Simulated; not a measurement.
# ZnO (P6_3mc): V_Zn, q = +1

Aim: the structure, spin and electronic states of V_Zn in ZnO (P6_3mc) with charge +1. The model is a cell of 72 host atoms with 1 Zn taken out.

Method: plane-wave PAW DFT, r2SCAN; relaxation and single points of a defect supercell at fixed charge in a uniform background.

### Step 1. Set-up

The cell holds 71 atoms: 35 Zn and 36 O. Its edges and angles: a = 9.559 Å, b = 9.559 Å, c = 10.268 Å, α = 90.0°, β = 90.0°, γ = 120.0°. It derives from ZnO (space group P6_3mc). Nearest the centre at fractional (0.444, 0.556, 0.500): O11 at 1.94 Å, O42 at 1.94 Å, O35 at 1.94 Å, O39 at 1.95 Å, Zn13 at 3.16 Å, Zn44 at 3.16 Å, Zn37 at 3.16 Å, Zn9 at 3.16 Å. The cell carries charge +1.

Coordinates:

```xyz
71
Lattice="9.5591 0.0000 0.0000 -4.7796 8.2784 0.0000 0.0000 0.0000 10.2681" Properties=species:S:1:pos:R:3 pbc="T T T"
Zn    1.5932    0.9198    2.5692
Zn    0.0000    1.8397    0.0021
O     1.5932    0.9198    4.5174
O     0.0000    1.8397    1.9504
Zn    1.5932    0.9198    7.7032
Zn    0.0000    1.8397    5.1362
O     1.5932    0.9198    9.6514
O     0.0000    1.8397    7.0844
Zn    0.0000    3.6793    2.5692
Zn   -1.5932    4.5991    0.0021
O     0.0000    3.6793    4.5174
O    -1.5932    4.5991    1.9504
Zn    0.0000    3.6793    7.7032
Zn   -1.5932    4.5991    5.1362
O     0.0000    3.6793    9.6514
O    -1.5932    4.5991    7.0844
Zn   -1.5932    6.4388    2.5692
Zn   -3.1864    7.3586    0.0021
O    -1.5932    6.4388    4.5174
O    -3.1864    7.3586    1.9504
Zn   -1.5932    6.4388    7.7032
Zn   -3.1864    7.3586    5.1362
O    -1.5932    6.4388    9.6514
O    -3.1864    7.3586    7.0844
Zn    4.7796    0.9198    2.5692
Zn    3.1864    1.8397    0.0021
O     4.7796    0.9198    4.5174
O     3.1864    1.8397    1.9504
Zn    4.7796    0.9198    7.7032
Zn    3.1864    1.8397    5.1362
O     4.7796    0.9198    9.6514
O     3.1864    1.8397    7.0844
Zn    3.1864    3.6793    2.5692
Zn    1.5932    4.5991    0.0021
O     3.1864    3.6793    4.5174
O     1.5932    4.5991    1.9504
Zn    3.1864    3.6793    7.7032
O     3.1864    3.6793    9.6514
O     1.5932    4.5991    7.0844
Zn    1.5932    6.4388    2.5692
Zn    0.0000    7.3586    0.0021
O     1.5932    6.4388    4.5174
O     0.0000    7.3586    1.9504
Zn    1.5932    6.4388    7.7032
Zn    0.0000    7.3586    5.1362
O     1.5932    6.4388    9.6514
O     0.0000    7.3586    7.0844
Zn    7.9659    0.9198    2.5692
Zn    6.3727    1.8397    0.0021
O     7.9659    0.9198    4.5174
O     6.3727    1.8397    1.9504
Zn    7.9659    0.9198    7.7032
Zn    6.3727    1.8397    5.1362
O     7.9659    0.9198    9.6514
O     6.3727    1.8397    7.0844
Zn    6.3727    3.6793    2.5692
Zn    4.7796    4.5991    0.0021
O     6.3727    3.6793    4.5174
O     4.7796    4.5991    1.9504
Zn    6.3727    3.6793    7.7032
Zn    4.7796    4.5991    5.1362
O     6.3727    3.6793    9.6514
O     4.7796    4.5991    7.0844
Zn    4.7796    6.4388    2.5692
Zn    3.1864    7.3586    0.0021
O     4.7796    6.4388    4.5174
O     3.1864    7.3586    1.9504
Zn    4.7796    6.4388    7.7032
Zn    3.1864    7.3586    5.1362
O     4.7796    6.4388    9.6514
O     3.1864    7.3586    7.0844
```

Known beforehand: the electronic dielectric constant, (5.30, 5.30, 5.34), and the static one, (10.07, 10.07, 10.93), from a response run on this crystal (DFPT, PBEsol) at that run's own cell.

The relaxed host is scaled by −1.5 % along all axes; the dielectric constants are those of the unstrained host.

The cell's shortest repeat is 9.6 Å.

The total moment is held at 1 μB.

### Step 2. Relaxing the atoms, r2SCAN

Random displacements of about 0.05 Å break the site symmetry at the start, so that the relaxation can reach a distorted minimum if there is one. Forces are taken at one point at (¼, ¼, ¼). The cell holds 1 electron fewer than the neutral one, with a uniform background that keeps it neutral on the whole. The electron count is odd, so at least one spin is unpaired; this run locks the moment at 1 μB.

File qp1_M1.relax/input.yaml:

```yaml
crystal:
  lattice:
    - [3.18637206, 0.0, 0.0]
    - [-1.59318603, 2.75947915, 0.0]
    - [0.0, 0.0, 5.13402537]
  atoms:
    - { symbol: Zn, position: [0.66666667, 0.33333333, 0.50041752] }
    - { symbol: Zn, position: [0.33333333, 0.66666667, 0.00041752] }
    - { symbol: O, position: [0.66666667, 0.33333333, 0.87989248] }
    - { symbol: O, position: [0.33333333, 0.66666667, 0.37989248] }
  supercell: [3, 3, 2]
  defects: [{ vacancy: 37 }]
total_charge: 1
basis:
  ecutwfc: 500
  xc_grid: 2
hamiltonian:
  xc: r2scan
  pseudopotentials: { kind: paw, paw: { folder: soft_1 } }
kpoints:
  mp_grid: { grid: [1, 1, 1], shift: [0.25, 0.25, 0.25] }
magnetization:
  spin_polarized: true
  initial_magnetization: 1
  spin_locking: { lock_magnetization: hard }
scf:
  occupations: { method: fixed }
  max_iter: 100
output:
  forces: true
  charged_corrections: { epsilon: [5.3, 5.3, 5.34], static_epsilon: [10.07, 10.07, 10.93] }
relax:
  f_tol: 0.02
  max_steps: 80
  random_displacement: { amplitude: 0.05, seed: 8828 }
checkpoint:
  write: "../qp1_M1.relax.run"
  compress: false
  write_wavefunctions: true
  write_every: 100000
```

Run with:

```
dft run input.yaml --threads 8 --pin off --max-ram 15073MiB --backend cpu --events-out ev --progress --plain --runs-dir out
```

Numbers of over 12 decimals in the logs are rounded to 6 here.

The program printed:

```text
[... repeated set-up lines and file paths are left out, and long positions are rounded to six places ...]
Warning: This run holds its total moment fixed (magnetization.spin_locking.lock_magnetization: hard) and mixes its density by anderson or broyden (scf.mixing.algorithm, typed or taken by auto). [...]
Engine: dft, aarch64-unknown-linux-gnu
Pseudopotentials: kind: paw
Pseudopotential: Zn, paw, valence charge 12, recommended cutoff 500 eV (meta_gga), soft_1/Zn.paw
Pseudopotential: O, paw, valence charge 6, recommended cutoff 500 eV (meta_gga), soft_1/O.paw
Functional definition: r2SCAN
  parameter k0 = 0.174
  parameter k1 = 0.065
  parameter a1 = 4.9479
  exchange = r2scan_x(k0 = k0, k1 = k1, a1 = a1)
  correlation = r2scan_c
Crystal: 71 atoms, lattice volume = 812.558 Å³
Basis set: ecut = 500 eV, 20719 PW (Γ), exchange–correlation on 144×144×150 points (8 copies of the dense FFT grid, shifted against one another)
Bands: 389, of which v1, the nominal top of the filled ones, is band 318 counted from 1 (317 counted from 0)
Symmetry: 1 space group operations
k-points: 1
Non-local potential: Zn, projectors of the file, l = 0: 2, l = 1: 2, l = 2: 3, l = 3: 1
Non-local potential: O, projectors of the file, l = 0: 2, l = 1: 2, l = 2: 1
PAW form: soft (Blöchl's): semilocal exchange-correlation on the pseudo side does not see the compensation charge
PAW frozen core: Zn, regenerated for the run's functional (the file was generated under x = pbe(κ = 0.804, μ = 0.219515), c = pbe(β = 0.066725))
PAW frozen core: O, regenerated for the run's functional (the file was generated under x = pbe(κ = 0.804, μ = 0.219515), c = pbe(β = 0.066725))
PAW one-centre angular grid: Zn, 590 points (default); XC on 160 Gauss nodes
PAW one-centre angular grid: O, 302 points (default); XC on 160 Gauss nodes
Initial density: superposition of atomic densities (chi_scale 0.1, normalization cell, long waves kept (reshape's long-wave potential 0.40 eV rms))
Starting moments: Σ|m| = 1 μB on 71 of 71 sites
Initial wavefunctions: pseudopotential atomic-orbital guess
Functional: x = r2scan, c = r2scan; τ floored in thin density (d = 2e-4 eV/Å³)
SCF iter   1: F=—  HF=-136912.614229 eV  |F-HF|=—  |Δ(HF+E_count)|=         —  Δρ=7.08e-2 (↑6.66e-2 ↓7.08e-2)  dr2=9.01e1  dr2_τ=5.25e-1  dr2_m=2.38e-1  M=1.000 μB ∫|m|=1.079 μB  β_m=1.20  ethr=3.10e-3  ⟨swp⟩=4.0  Hψ=2838  notcnv=0  defer=138
preconditioner: auto → Resta (q_TF=auto, 2.618 Å⁻¹)  ε∞=5.7  [insulator: Δε(μ)=0.157 eV  Ē_g=15.147 eV  n_scr=236 (ndim 8)  ℏωp=32.8 eV  f_vac=0.007  ε∞_Penn≈5.7]
spin=Collinear: Resta preconditioning applied to the charge; magnetization (m = ρ↑ − ρ↓) channel mixes plain (no charge-response kernel on spin).
SCF iter   2: F=—  HF=-136893.920127 eV  |F-HF|=—  |Δ(HF+E_count)|=    1.87e1  Δρ=3.84e-2 (↑3.60e-2 ↓3.84e-2)  dr2=3.13e1  dr2_τ=2.41e-1  dr2_m=2.20e-1  M=1.000 μB ∫|m|=1.562 μB  β_m=1.20  ethr=3.10e-3  ⟨swp⟩=2.0  Hψ=1425  notcnv=0  defer=137  κ⁻¹=1.0e0(r=1)
SCF iter   3: F=—  HF=-136891.516371 eV  |F-HF|=—  |Δ(HF+E_count)|=    2.40e0  Δρ=2.48e-2 (↑2.04e-2 ↓2.48e-2)  dr2=1.46e1  dr2_τ=2.54e-1  dr2_m=2.65e-1  M=1.000 μB ∫|m|=1.427 μB  β_m=1.20  ethr=3.10e-3  ⟨swp⟩=2.0  Hψ=1456  notcnv=0  defer=139  κ⁻¹=5.1e-1(r=2)
SCF iter   4: F=—  HF=-136890.602349 eV  |F-HF|=—  |Δ(HF+E_count)|=   9.14e-1  Δρ=1.26e-2 (↑1.10e-2 ↓1.26e-2)  dr2=4.61e0  dr2_τ=4.44e-2  dr2_m=4.43e-2  M=1.000 μB ∫|m|=1.545 μB  β_m=1.20  ethr=2.29e-3  ⟨swp⟩=2.5  Hψ=962  notcnv=0  defer=139  κ⁻¹=6.5e-2(r=3)
SCF iter   5: F=—  HF=-136890.350414 eV  |F-HF|=—  |Δ(HF+E_count)|=   2.52e-1  Δρ=8.97e-3 (↑8.20e-3 ↓8.97e-3)  dr2=2.20e0  dr2_τ=2.01e-2  dr2_m=4.94e-2  M=1.000 μB ∫|m|=1.664 μB  β_m=1.20  ethr=7.26e-4  ⟨swp⟩=2.0  Hψ=1421  notcnv=0  defer=139  κ⁻¹=1.2e-2(r=4)
SCF iter   6: F=—  HF=-136890.562334 eV  |F-HF|=—  |Δ(HF+E_count)|=   2.12e-1  Δρ=1.08e-2 (↑5.05e-3 ↓1.08e-2)  dr2=2.01e0  dr2_τ=2.58e-2  dr2_m=1.37e-1  M=1.000 μB ∫|m|=1.913 μB  β_m=1.20  ethr=3.46e-4  ⟨swp⟩=2.5  Hψ=1248  notcnv=0  defer=139  κ⁻¹=2.3e-3(r=5)
SCF iter   7: F=—  HF=-136890.541927 eV  |F-HF|=—  |Δ(HF+E_count)|=   2.04e-2  Δρ=6.44e-3 (↑4.41e-3 ↓6.44e-3)  dr2=8.13e-1  dr2_τ=8.51e-3  dr2_m=3.88e-2  M=1.000 μB ∫|m|=1.939 μB  β_m=1.20  ethr=3.17e-4  ⟨swp⟩=2.0  Hψ=939  notcnv=0  defer=139  κ⁻¹=1.8e-3(r=6)
SCF iter   8: F=—  HF=-136890.726184 eV  |F-HF|=—  |Δ(HF+E_count)|=   1.84e-1  Δρ=4.96e-3 (↑3.51e-3 ↓4.96e-3)  dr2=4.59e-1  dr2_τ=7.60e-3  dr2_m=3.57e-2  M=1.000 μB ∫|m|=2.329 μB  β_m=1.20  ethr=1.28e-4  ⟨swp⟩=2.5  Hψ=1241  notcnv=0  defer=139  κ⁻¹=1.0e-3(r=7)
SCF iter   9: F=—  HF=-136890.772793 eV  |F-HF|=—  |Δ(HF+E_count)|=   4.66e-2  Δρ=2.84e-3 (↑2.83e-3 ↓2.84e-3)  dr2=1.95e-1  dr2_τ=1.90e-3  dr2_m=3.98e-3  M=1.000 μB ∫|m|=2.358 μB  β_m=1.20  ethr=7.23e-5  ⟨swp⟩=2.0  Hψ=1422  notcnv=0  defer=139  κ⁻¹=4.7e-4(r=8)
SCF iter  10: F=—  HF=-136890.849370 eV  |F-HF|=—  |Δ(HF+E_count)|=   7.66e-2  Δρ=3.81e-3 (↑1.34e-3 ↓3.81e-3)  dr2=1.73e-1  dr2_τ=3.02e-3  dr2_m=2.53e-2  M=1.000 μB ∫|m|=2.468 μB  β_m=1.20  ethr=3.07e-5  ⟨swp⟩=2.5  Hψ=1235  notcnv=0  defer=139  κ⁻¹=4.9e-4(r=8)
SCF iter  11: F=—  HF=-136890.863413 eV  |F-HF|=—  |Δ(HF+E_count)|=   1.40e-2  Δρ=4.19e-3 (↑1.12e-3 ↓4.19e-3)  dr2=2.54e-1  dr2_τ=3.29e-3  dr2_m=2.45e-2  M=1.000 μB ∫|m|=2.531 μB  β_m=1.20  ethr=2.72e-5  ⟨swp⟩=2.0  Hψ=1229  notcnv=0  defer=139  κ⁻¹=4.8e-4(r=8)
SCF iter  12: F=—  HF=-136890.861393 eV  |F-HF|=—  |Δ(HF+E_count)|=   2.02e-3  Δρ=3.18e-3 (↑1.26e-3 ↓3.18e-3)  dr2=1.99e-1  dr2_τ=1.74e-3  dr2_m=1.02e-2  M=1.000 μB ∫|m|=2.584 μB  β_m=1.20  ethr=2.72e-5  ⟨swp⟩=2.0  Hψ=1226  notcnv=0  defer=139  κ⁻¹=3.9e-4(r=8)
SCF iter  13: F=—  HF=-136890.868029 eV  |F-HF|=—  |Δ(HF+E_count)|=   6.64e-3  Δρ=1.37e-3 (↑7.49e-4 ↓1.37e-3)  dr2=2.83e-2  dr2_τ=3.98e-4  dr2_m=3.13e-3  M=1.000 μB ∫|m|=2.590 μB  β_m=1.20  ethr=2.72e-5  ⟨swp⟩=2.0  Hψ=1223  notcnv=0  defer=139  κ⁻¹=2.9e-4(r=8)
SCF iter  14: F=—  HF=-136890.872255 eV  |F-HF|=—  |Δ(HF+E_count)|=   4.23e-3  Δρ=1.16e-3 (↑4.24e-4 ↓1.16e-3)  dr2=1.91e-2  dr2_τ=2.85e-4  dr2_m=2.44e-3  M=1.000 μB ∫|m|=2.612 μB  β_m=1.20  ethr=4.45e-6  ⟨swp⟩=2.0  Hψ=1225  notcnv=0  defer=139  κ⁻¹=7.1e-4(r=8)
SCF iter  15: F=—  HF=-136890.872871 eV  |F-HF|=—  |Δ(HF+E_count)|=   6.15e-4  Δρ=6.70e-4 (↑3.40e-4 ↓6.70e-4)  dr2=6.68e-3  dr2_τ=1.00e-4  dr2_m=6.88e-4  M=1.000 μB ∫|m|=2.622 μB  β_m=1.20  ethr=3.00e-6  ⟨swp⟩=2.0  Hψ=1225  notcnv=0  defer=139  κ⁻¹=8.5e-4(r=8)
[...]
SCF iter   8: F=—  HF=-136892.588083 eV  |F-HF|=—  |Δ(HF+E_count)|=   1.29e-6  Δρ=9.23e-6 (↑7.38e-6 ↓9.23e-6)  dr2=2.16e-6  dr2_τ=2.28e-8  dr2_m=6.89e-8  M=1.000 μB ∫|m|=2.328 μB  β_m=1.20  ethr=8.70e-10  ⟨swp⟩=2.0  Hψ=1220  notcnv=0  defer=128  κ⁻¹=9.0e-5(r=7)
SCF iter   9: F=—  HF=-136892.588084 eV  |F-HF|=—  |Δ(HF+E_count)|=   4.98e-7  Δρ=4.12e-6 (↑3.39e-6 ↓4.12e-6)  dr2=4.60e-7  dr2_τ=5.51e-9  dr2_m=1.95e-8  M=1.000 μB ∫|m|=2.328 μB  β_m=1.20  ethr=3.40e-10  ⟨swp⟩=2.0  Hψ=1221  notcnv=0  defer=128  κ⁻¹=4.9e-5(r=8)
SCF iter  10: F=—  HF=-136892.588084 eV  |F-HF|=—  |Δ(HF+E_count)|=   3.40e-8  Δρ=2.46e-6 (↑1.86e-6 ↓2.46e-6)  dr2=1.28e-7  dr2_τ=1.80e-9  dr2_m=7.08e-9  M=1.000 μB ∫|m|=2.327 μB  β_m=1.20  ethr=7.25e-11  ⟨swp⟩=2.0  Hψ=1221  notcnv=0  defer=128  κ⁻¹=6.7e-5(r=8)
SCF iter  11: F=—  HF=-136892.588084 eV  |F-HF|=—  |Δ(HF+E_count)|=   3.29e-8  Δρ=1.62e-6 (↑1.37e-6 ↓1.62e-6)  dr2=3.77e-8  dr2_τ=6.53e-10  dr2_m=2.05e-9  M=1.000 μB ∫|m|=2.327 μB  β_m=1.20  ethr=1.57e-11  ⟨swp⟩=3.0  Hψ=1992  notcnv=0  κ⁻¹=7.8e-5(r=8)
SCF iter  12: F=—  HF=-136892.588084 eV  |F-HF|=—  |Δ(HF+E_count)|=   2.32e-8  Δρ=1.56e-6 (↑8.64e-7 ↓1.56e-6)  dr2=2.83e-8  dr2_τ=3.91e-10  dr2_m=2.23e-9  M=1.000 μB ∫|m|=2.327 μB  β_m=1.20  ethr=5.94e-12  ⟨swp⟩=3.0  Hψ=1987  notcnv=0  κ⁻¹=2.2e-5(r=8)
SCF iter  13: F=-136892.588084 eV  HF=-136892.588084 eV  |F-HF|=3.11e-9  |Δ(HF+E_count)|=   1.25e-8  Δρ=7.10e-7 (↑6.01e-7 ↓7.10e-7)  dr2=8.64e-9  dr2_τ=1.49e-10  dr2_m=5.16e-10  M=1.000 μB ∫|m|=2.327 μB  ethr=4.46e-12  ⟨swp⟩=2.5  Hψ=1700  notcnv=0
SCF 6 converged in 13 iterations: F = -136892.588084 eV  dr2 = 8.64e-9
relax step   6: F+E_penalty+E_count = -136892.58808364 eV  Δ(F+E_penalty+E_count) = -7.317e-4 eV  max|allowed force component| = 1.293e-2 eV/Å  Δτ_max = 0.0086 Å  (13 SCF iters, accepted)
NSCF: frozen V_eff on 1 k-points
the band table was solved once a step of the walk had ended and its energy, with any forces and stress, was formed, with the checks that follow a solve (3055 applications of the Hamiltonian). They found nothing against the state; [...]
iter 1 solved again at ethr=1.38e-12 eV; its pass at ethr=3.10e-3 eV (dr2=8.75e-9 eV) is discarded
SCF iter   1: F=—  HF=-136892.588084 eV  |F-HF|=—  |Δ(HF+E_count)|=         —  Δρ=7.12e-7 (↑6.01e-7 ↓7.12e-7)  dr2=8.65e-9  dr2_τ=1.50e-10  dr2_m=5.15e-10  M=1.000 μB ∫|m|=2.327 μB  β_m=1.20  ethr=1.38e-12  ⟨swp⟩=2.0  Hψ=2799  notcnv=0
SCF iter   2: F=-136892.588084 eV  HF=-136892.588084 eV  |F-HF|=2.36e-9  |Δ(HF+E_count)|=   2.91e-9  Δρ=4.58e-7 (↑4.32e-7 ↓4.58e-7)  dr2=4.42e-9  dr2_τ=4.33e-11  dr2_m=3.20e-11  M=1.000 μB ∫|m|=2.327 μB  ethr=1.36e-12  ⟨swp⟩=2.0  Hψ=1390  notcnv=0
SCF 7 converged in 2 iterations: F = -136892.588084 eV  dr2 = 4.42e-9
NSCF: frozen V_eff on 1 k-points
the band table was solved once a step of the walk had ended and its energy, with any forces and stress, was formed, with the checks that follow a solve (2212 applications of the Hamiltonian). They found nothing against the state; [...]
SCF converged after 2 iterations
Stability not checked: this state was not tested for a lower state beside it, because the mixer in use, unlike msr1, does not test its closes by its own steps (another_mixer; see scf.mixing.algorithm and scf.lower_state_search)
Magnetization: 1.0000 μB (318.0000 up, 317.0000 down)
Absolute magnetization: 2.4281 μB (∫|ρ↑−ρ↓|, with the PAW one-centre terms)
Spin contamination: 0.6909 ħ² per cell (⟨S²⟩ above its minimum at these occupations)
Per-site moments (μB) at R_I (Å): [(-0.00432377, 0.800461), (-0.0047308, 0.801272), (-0.00816477, 0.798827), [... 68 left out ...]
Free energy (F): -136892.588084 eV
Harris-Foulkes:  -136892.588084 eV  (|F-HF|=2.36e-9)
Internal energy: -136892.588084 eV  (E = F + TS)
E sigma→0 (E₀):  -136892.588084 eV
Fermi energy:    6.974138 (↑ 6.926468, ↓ 6.974138) eV
--- Per-component energies (eV) ---
  E_band       = 930.330810
  E_kinetic    = 11214.838553
  E_local      = -78276.070932  (includes V_loc(G=0)·N_el)
  E_nonlocal   = 30956.180131
  E_hartree    = 29572.655355
  E_xc         = -4980.030581
  E_vxc        = -5442.228050  (∫ρ·V_xc dr)
  E_paw        = -73066.189592  (= ΣΔE_a)
  E_vpaw       = -16989.018837  (= ΣTr[D̂ρ^β])
  E_aug_tail   = 0.012025  (compensation charges beyond the density's cutoff)
  E_vtau       = 321.309263  (kinetic-family band-sum trace: ∫τ·v_τ [+ j·A + Jᵃ·Aᵃ] dr)
  E_ewald      = -52306.441572
  E_core_change = -7.541471  (= ΣΔE_core)
  E_smearing   = -0.000000  (= −TS)
  E_closure    = -0.000000  (closes the sum)
  E_deformation_potential = 14.495033  (in the stress; not in F)
  Σ components = -136892.588084   (vs F -136892.588084, Δ=0.00e0)
--- Forces (eV/Å), atoms counted from 1 ---
  atom   1  Zn    -0.00208726     0.00427938     0.00441946
  atom   2  Zn    -0.00181257     0.00415729     0.00084672
  [... 6 atoms left out ...]
  atom   9  Zn     0.00594848    -0.00645333     0.00834050
  [... 1 atom left out ...]
  atom  11  O     -0.00246070    -0.00675906    -0.00196684
  [... 1 atom left out ...]
  atom  13  Zn     0.00307808     0.00265283    -0.00340458
  [... 19 atoms left out ...]
  atom  33  Zn    -0.00454608     0.00175166     0.00888116
  [... 1 atom left out ...]
  atom  35  O      0.00078324     0.00397964    -0.00183722
  [... 1 atom left out ...]
  atom  37  Zn    -0.00230684     0.00489189    -0.00489102
  [... 1 atom left out ...]
  atom  39  O      0.00136815    -0.00189590     0.00359509
  atom  40  Zn    -0.00068635    -0.00737958    -0.00312395
  [... 1 atom left out ...]
  atom  42  O     -0.00803932     0.00290566     0.00807843
  [... 1 atom left out ...]
  atom  44  Zn     0.00198794    -0.00614680    -0.00098920
  [... 27 atoms left out ...]
  max |Σ_I F_I| component: 1.29e-3 eV/Å
--- Charged-cell corrections in eV (Makov–Payne, q = +1.000 e, ε = [10.070, 10.070, 10.930]) ---
  F (periodic)     = -136892.588084  (uncorrected; the corrections below are reported, never added to it)
  E_corr1          = +0.212499  (monopole, q²α_M/2ε̄L, of the cell on which ε is isotropic)
  F Makov-Payne    = -136892.375585  (F + E_corr1; no measured alignment; for a localised charge, not one spread in a band: unchecked)
  no potential alignment in this run, which stands beside a crystal: run the host's input off dft write-host-input, and read the two finished runs by dft place-levels (neither reads a slab, a wire or a sheet, whose cell leaves a vacuum)
--- Band table (eV) ---
  k-point 0 ↑: bands = ["-12.1185", "-12.0004", "-11.9784", "-11.9148", [... 381 left out ...] "18.1601", "18.2676", "18.3847", "18.4076"]
  k-point 0 ↓: bands = ["-12.1086", "-11.9905", "-11.9509", "-11.9057", [... 381 left out ...] "18.1688", "18.2888", "18.3859", "18.4094"]
--- Relaxed structure (6 steps of the walk, 6 accepted, 0 SCFs on fresh bases) ---
  F+E_penalty+E_count = -136892.58808364 eV   max|allowed force component| = 1.293e-2 eV/Å
  atoms:
    - { symbol: Zn, position: [0.222074, 0.111734, 0.249493] }
    - { symbol: Zn, position: [0.111180, 0.223575, -0.000450] }
    [... 6 atoms left out ...]
    - { symbol: Zn, position: [0.225686, 0.446368, 0.255100] }
    [... 1 atom left out ...]
    - { symbol: O, position: [0.209819, 0.437923, 0.438172] }
    [... 1 atom left out ...]
    - { symbol: Zn, position: [0.225501, 0.445820, 0.742001] }
    [... 19 atoms left out ...]
    - { symbol: Zn, position: [0.552190, 0.446295, 0.254592] }
    [... 1 atom left out ...]
    - { symbol: O, position: [0.561250, 0.437878, 0.438018] }
    [... 1 atom left out ...]
    - { symbol: Zn, position: [0.554476, 0.446233, 0.743375] }
    [... 1 atom left out ...]
    - { symbol: O, position: [0.445379, 0.556420, 0.694273] }
    - { symbol: Zn, position: [0.551345, 0.770542, 0.254946] }
    [... 1 atom left out ...]
    - { symbol: O, position: [0.559479, 0.786260, 0.438346] }
    [... 1 atom left out ...]
    - { symbol: Zn, position: [0.554496, 0.775253, 0.744799] }
    [... 27 atoms left out ...]
```

Elapsed: 4.5 min, on 8 threads of Arm Neoverse V2, shared host; peak memory 4.8 GiB; 35 min of CPU time.

The steps of the relaxation:

| step | energy less that of the first step (eV) | largest force component (eV/Å) |
| --- | --- | --- |
| 1 | 0.0000 | 1.3539 |
| 2 | -0.9826 | 1.0254 |
| 3 | -1.7074 | 0.0767 |
| 4 | -1.7108 | 0.0314 |
| 5 | -1.7126 | 0.0450 |
| 6 | -1.7133 | 0.0129 |

The atoms that moved most (Å, from the sites as typed, ahead of the random displacement, the mean shift of all atoms taken out):

```
atom      dx      dy      dz  length
 O35   0.087  -0.051  -0.019   0.103
 O11  -0.086  -0.050  -0.018   0.101
Zn13   0.026   0.015  -0.084   0.089
 O42  -0.002   0.074  -0.016   0.076
Zn40  -0.004  -0.056   0.049   0.075
Zn37  -0.018   0.018  -0.070   0.074
Zn33  -0.040   0.019   0.046   0.063
 O36  -0.002  -0.013  -0.061   0.062
```

The largest force component ends at 0.0129 eV/Å, within the tolerance of 0.02 eV/Å. The energy fell by 1.71 eV, counted from the randomly displaced start.

Neighbours of the ideal centre at the end:

| atom | distance (Å) |
| --- | --- |
| O39 | 1.993 |
| O42 | 2.013 |
| O35 | 2.043 |
| O11 | 2.044 |
| Zn13 | 3.074 |
| Zn40 | 3.084 |
| Zn37 | 3.087 |
| Zn33 | 3.096 |
| Zn9 | 3.101 |
| Zn44 | 3.101 |
| Zn45 | 3.141 |
| Zn69 | 3.142 |
| Zn14 | 3.145 |
| Zn61 | 3.156 |

(Part 1 of 2 ends here.)

[Logs are printed without paths, hosts, clocks, repeated set-up lines and the standing remarks that a program may print on its own settings, such as how far it seeks lower states.]

[Hosts, paths, dates, database ids (printed as entryN), source tags and the programs' standing remarks are cut or masked in the printed files.]

[A defect's name tells the site on which it was built; relaxed atoms can leave that site.]

[For some hosts the program warned that the k-mesh of the response run may be too coarse for force constants and the static dielectric constant; such warnings are not shown here.]
